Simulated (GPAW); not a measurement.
Planning a run of GPAW 26.7.0 on RbO (Immm). The input:

```python
import json
import numpy as np
from gpaw.mpi import world
from gpaw.response.g0w0 import G0W0

gw = G0W0('full.gpw',
    filename='gw',
    kpts=[0],
    bands=(13, 17),
    ecut=24,
    nbands=23,
    integrate_gamma='WS',
    ppa=True,
    xc='rALDA',
    fxc_mode='GWG')
gw.calculate()
res = {mode: {k: v for k, v in r.items() if k != 'sigma_eskwn'}
       for mode, r in gw.all_results.items()}

if world.rank == 0:
    with open('result.json', 'w') as f:
        json.dump(res, f, default=lambda x: x.tolist())
```

The database entry behind the starting cell has ideal inner coordinates that were not refined, so it need not match the best structure at ambient conditions.

```sh
mpirun -n 4 gpaw python run.py
```

The stored states that it reads are on a 4×4×4 mesh. The structure is orthorhombic, space group Immm (No. 71). The conventional cell has a = 4.201 Å, b = 5.983 Å, c = 7.075 Å, α = 90.00°, β = 90.00°, γ = 90.00°. Nearest to Rb lie 6 O at 2.85 to 2.86 Å. O has 1 O at 1.50 Å and 6 Rb at 2.85 to 2.86 Å nearest. Farther neighbours and most contacts between anions are not listed.

Question: How long will it take on 4 MPI ranks of Arm Neoverse V2, shared host, and how much memory?

It took 30 s; on shared hardware allow 15 s to 59 s. Peak host memory was 1.6 GiB.

The screening grows as filled bands × empty bands × pairs of k points, times the square of the screening basis for the matrix.

[Paths, hosts, dates, memory and timing lines, banners, echoed tables and standing remarks are left out of the program output.]

[Logs are printed without paths, hosts, clocks, repeated set-up lines and the standing remarks that a program may print on its own settings, such as how far it seeks lower states.]

[Runs of the session that timed out or met a known fault of the program may be left out.]

[Hosts, paths, dates, database ids (printed as entryN), source tags and the programs' standing remarks are cut or masked in the printed files.]
